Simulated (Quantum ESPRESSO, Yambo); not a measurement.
# A GW run on FeS2 (Marcasite) in Yambo, with inputs changed

What do changed inputs do to GW on FeS2 (Marcasite)?

Main program and level: Yambo 5.3.0; PBE and many-body steps on it, plane waves.

This is a report of a sequence of runs, with most program output left out.

The database entry behind the starting cell differs from later determinations by our own check (an axis about 0.6 % short against later determinations), so it need not match the best structure at ambient conditions.

## (1) The starting structure

Symmetry: Pnnm, No. 58, orthorhombic system. The conventional cell has a = 4.440 Å, b = 5.390 Å, c = 3.370 Å, α = 90.00°, β = 90.00°, γ = 90.00°. Fe has 6 S at 2.21 to 2.24 Å nearest. Nearest to S lie 3 Fe at 2.21 to 2.24 Å and 1 S at 2.25 Å. Farther neighbours and most contacts between anions are not listed.

As a file:

```cif
data_structure
_symmetry_space_group_name_H-M 'P 1'
_symmetry_Int_Tables_number 1
_cell_length_a 4.4400
_cell_length_b 5.3900
_cell_length_c 3.3700
_cell_angle_alpha 90.000
_cell_angle_beta 90.000
_cell_angle_gamma 90.000
_cell_volume 80.65
loop_
_atom_site_label
_atom_site_type_symbol
_atom_site_fract_x
_atom_site_fract_y
_atom_site_fract_z
_atom_site_occupancy
Fe1 Fe 0.00000 0.00000 0.00000 1
Fe2 Fe 0.50000 0.50000 0.50000 1
S3 S 0.20300 0.37500 0.00000 1
S4 S 0.29700 0.87500 0.50000 1
S5 S 0.79700 0.62500 0.00000 1
S6 S 0.70300 0.12500 0.50000 1
```

The cell and positions come from the Crystallography Open Database and are kept as given unless a step says otherwise.

## (2) Base

This step: Yambo 5.3.0; G0W0 on PBE, plane waves, norm-conserving pseudopotentials.

Now the one-shot GW correction: screening in the RPA, then the self-energy of the levels asked for.

gw2.in

```
HF_and_locXC
gw0
dyson
ppa
em1d
rim_cut
RandQpts= 1000000
RandGvec= 1 RL
EXXRLvcs= 82 Ry
VXCRLvcs= 328 Ry
Chimod= "HARTREE"
% BndsRnXp
 1 | 239 |
%
NGsBlkXp= 10.5 Ry
% LongDrXp
 1 | 1 | 1 |
%
% GbndRnge
 1 | 239 |
%
DysSolver= "n"
ExtendOut
PPAPntXp= 27.21138 eV
% QPkrange
 8 | 8 | 27 | 30 |
 6 | 6 | 27 | 30 |
 1 | 1 | 27 | 30 |
%
```

Started as:

```bash
> OMP_NUM_THREADS=1 mpirun -n 16 yambo -F gw2.in -J gw2 -C gw2 > gw2.log
```

Run time: 2.9 min. Hardware: 16 MPI ranks of Arm Neoverse V1, shared host; peak memory 12 GiB.

This step gave:

| Property | Result |
| --- | --- |
| G0W0 gap on the points computed | 0.3981 eV |
| starting gap on the mesh | 0.8286 eV |
| k of the valence top | 0.25, 0, 0.25 |
| k of the conduction bottom | 0, 0, 0 |
| least direct G0W0 gap on the computed points | 0.8147 eV |
| Z at the valence top | 0.7238 |
| Z at the conduction bottom | 0.7852 |

The gap on the mesh goes from 0.83 eV to 0.40 eV, a correction of −0.43 eV.

## (3) Damping of G

gw6.in, as its differences from gw2.in of step 2:

```diff
@@ -29 +29,2 @@
 %
+GDamping= 1.0 eV
```

Started as:

```bash
> OMP_NUM_THREADS=1 mpirun -n 16 yambo -F gw6.in -J gw6,gw2_W -C gw6 > gw6.log
```

Wall time 31 s (16 MPI ranks); peak memory 11 GiB; 7.8 min of CPU time.

This step gave:

| Item | Value |
| --- | --- |
| G0W0 gap on the points computed | 0.4035 eV |
| starting gap on the mesh | 0.8286 eV |
| k of the valence top | 0.25, 0, 0.25 |
| k of the conduction bottom | 0, 0, 0 |
| least direct G0W0 gap on the computed points | 0.8190 eV |
| Z at the valence top | 0.7253 |
| Z at the conduction bottom | 0.7858 |

Against G0W0 in Yambo (4×2×4 mesh, 239 bands, screening to 142.9 eV, Godby-Needs plasmon pole), the gap moves by +0.005 eV.

## (4) Scissors in G

gw7.in, as its differences from gw6.in of step 3:

```diff
@@ -29,2 +29,4 @@
 %
-GDamping= 1.0 eV
+% GfnQP_E
+ 1.0 | 1.0 | 1.0 |
+%
```

Started as:

```bash
> OMP_NUM_THREADS=1 mpirun -n 16 yambo -F gw7.in -J gw7,gw2_W -C gw7 > gw7.log
```

The job ended after 39 s (16 MPI ranks; peak memory 11 GiB).

This step gave:

```yaml
g0w0_gap_on_the_points_computed: 0.4978 eV
starting_gap_on_the_mesh: 0.8286 eV
k_of_the_valence_top: 0.25, 0, 0.25
k_of_the_conduction_bottom: 0, 0, 0
least_direct_g0w0_gap_on_the_computed_points: 0.8840 eV
z_at_the_valence_top: 0.7261
z_at_the_conduction_bottom: 0.7940
```

The program's own table gives 0.704 eV, which is too large where the input levels are shifted: this version takes Σc at the unshifted level E₀, yet steps from the shifted one. The value above is the Newton step from E₀, E₀ + Z(Σc + Σx − Vxc), rebuilt from the printed columns.

## (5) A database that isn't there

gw8.in, as its differences from gw7.in of step 4:

```diff
@@ -29,4 +29,2 @@
 %
-% GfnQP_E
- 1.0 | 1.0 | 1.0 |
-%
+GfnQPdb= "E < ./none/ndb.QP"
```

Started as:

```bash
> OMP_NUM_THREADS=1 mpirun -n 16 yambo -F gw8.in -J gw8,gw2_W -C gw8 > gw8.log
```

The job ended after 30 s (16 MPI ranks; peak memory 11 GiB; 7.7 min of CPU time).

The run ended normally, though the input holds a fault or crude settings.

The fault put into this input: a database that isn't there. It printed a gap of 0.40 eV, the value of the sound run: the program fell back on what its files hold, so an unchanged gap is no proof of convergence.

## (6) The runs together

Times are wall times on 16 MPI ranks of Arm Neoverse V1, shared host, good to a factor of about two.

```
          run   mesh  bands  screening cutoff (eV)  DFT gap (eV)  gap on the mesh (eV)  direct (eV)     time
         base  4×2×4    239                  142.9         0.829                 0.398        0.815  2.9 min
 damping of G  4×2×4    239                  142.9         0.829                 0.404        0.819     31 s
scissors in G  4×2×4    239                  142.9         0.829                 0.498        0.884     39 s
```

## (7) Summary of results

```
base          : 0.398 eV
damping of G  : 0.404 eV
scissors in G : 0.498 eV
known limits  : not at the basis limit; no spin polarisation; d states lean on the start; coarse k mesh
```

What this shows: Damping of G: +0.005 eV against base (keys changed: GDamping). Scissors in G: +0.100 eV against base (keys changed: GfnQP_E). Bands and cutoff are finite, so the gap is not at the basis limit. The miss can reach some tenths of an eV and take either sign; the mesh is an error of its own. In the G0W0 runs levels were corrected at 3 k points alone, so a gap called «on the mesh» is the least over those, and an edge elsewhere would be missed. The 4×2×4 mesh is coarse for this cell, which bears on the long-range parts of exchange and screening. The runs have no spin polarisation. For a closed low-spin shell that is the natural state; where a d or f shell is open it is a constraint, and the gap is then not the crystal's own. With d states at the gap, one-shot GW leans hard on its start.

[Paths, hosts, dates, memory and timing lines, banners, echoed tables and standing remarks are left out of the program output.]

[Logs are printed without paths, hosts, clocks, repeated set-up lines and the standing remarks that a program may print on its own settings, such as how far it seeks lower states.]

[Runs of the session that timed out or met a known fault of the program may be left out.]

[Hosts, paths, dates, database ids (printed as entryN), source tags and the programs' standing remarks are cut or masked in the printed files.]

[This study's Quantum ESPRESSO runs used version 7.5.]
